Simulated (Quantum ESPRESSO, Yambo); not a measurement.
Two runs on CdS (Hawleyite).

The structure is cubic, space group F-43m (No. 216). Conventional cell: a = 5.833 Å, b = 5.833 Å, c = 5.833 Å, α = 90.00°, β = 90.00°, γ = 90.00°. Nearest to Cd lie 4 S at 2.53 Å. S has 4 Cd at 2.53 Å nearest. Farther neighbours and most contacts between anions are not listed.

```xyz
2
Lattice="0.0000 2.9165 2.9165 2.9165 0.0000 2.9165 2.9165 2.9165 0.0000" Properties=species:S:1:pos:R:3 pbc="T T T"
Cd    0.0000    0.0000    0.0000
S     1.4582    1.4583    1.4582
```

The cell and positions come from the Crystallography Open Database and are kept as given unless a step says otherwise.

The first (Yambo, G0W0 on PBE, norm-conserving files, 4×4×4 mesh, 251 bands, screening to 231.3 eV, Godby-Needs plasmon pole) moved the gap on the mesh from 1.14 eV to 2.20 eV.

**Question.** What gap does the second give (Yambo, G0W0 on PBE, norm-conserving files, 4×4×4 mesh, 598 bands, screening to 353.7 eV, Godby-Needs plasmon pole)?

2.24 eV, that is +0.05 eV from the first. More bands and a higher cutoff deepen the correlation part, unequally for the two edges.

In the G0W0 run levels were corrected at 1 k point alone, so a gap called «on the mesh» is the least over those, and an edge elsewhere would be missed.

The 4×4×4 mesh is coarse for this cell, which bears on the long-range parts of exchange and screening.

Measured cost of this study's runs, whether or not they are used above (PBE, CdS, 2 atoms, cutoff 94 Ry), all on 8 MPI ranks of Arm Neoverse V2, shared host:

| program | run | k-mesh | bands | wall time |
| --- | --- | --- | --- | --- |
| Quantum ESPRESSO's pw.x | SCF | 6×6×6 | – | 4.3 s |
| Quantum ESPRESSO's pw.x | states at fixed density | 4×4×4 | 598 | 81 s |

Each time is that of one step. Some steps read the files of earlier runs, which need not all be listed here.

[Paths, hosts, dates, memory and timing lines, banners, echoed tables and standing remarks are left out of the program output.]

[Logs are printed without paths, hosts, clocks, repeated set-up lines and the standing remarks that a program may print on its own settings, such as how far it seeks lower states.]

[Runs of the session that timed out or met a known fault of the program may be left out.]

[Hosts, paths, dates, database ids (printed as entryN), source tags and the programs' standing remarks are cut or masked in the printed files.]

[This study's Quantum ESPRESSO runs used version 7.5.]
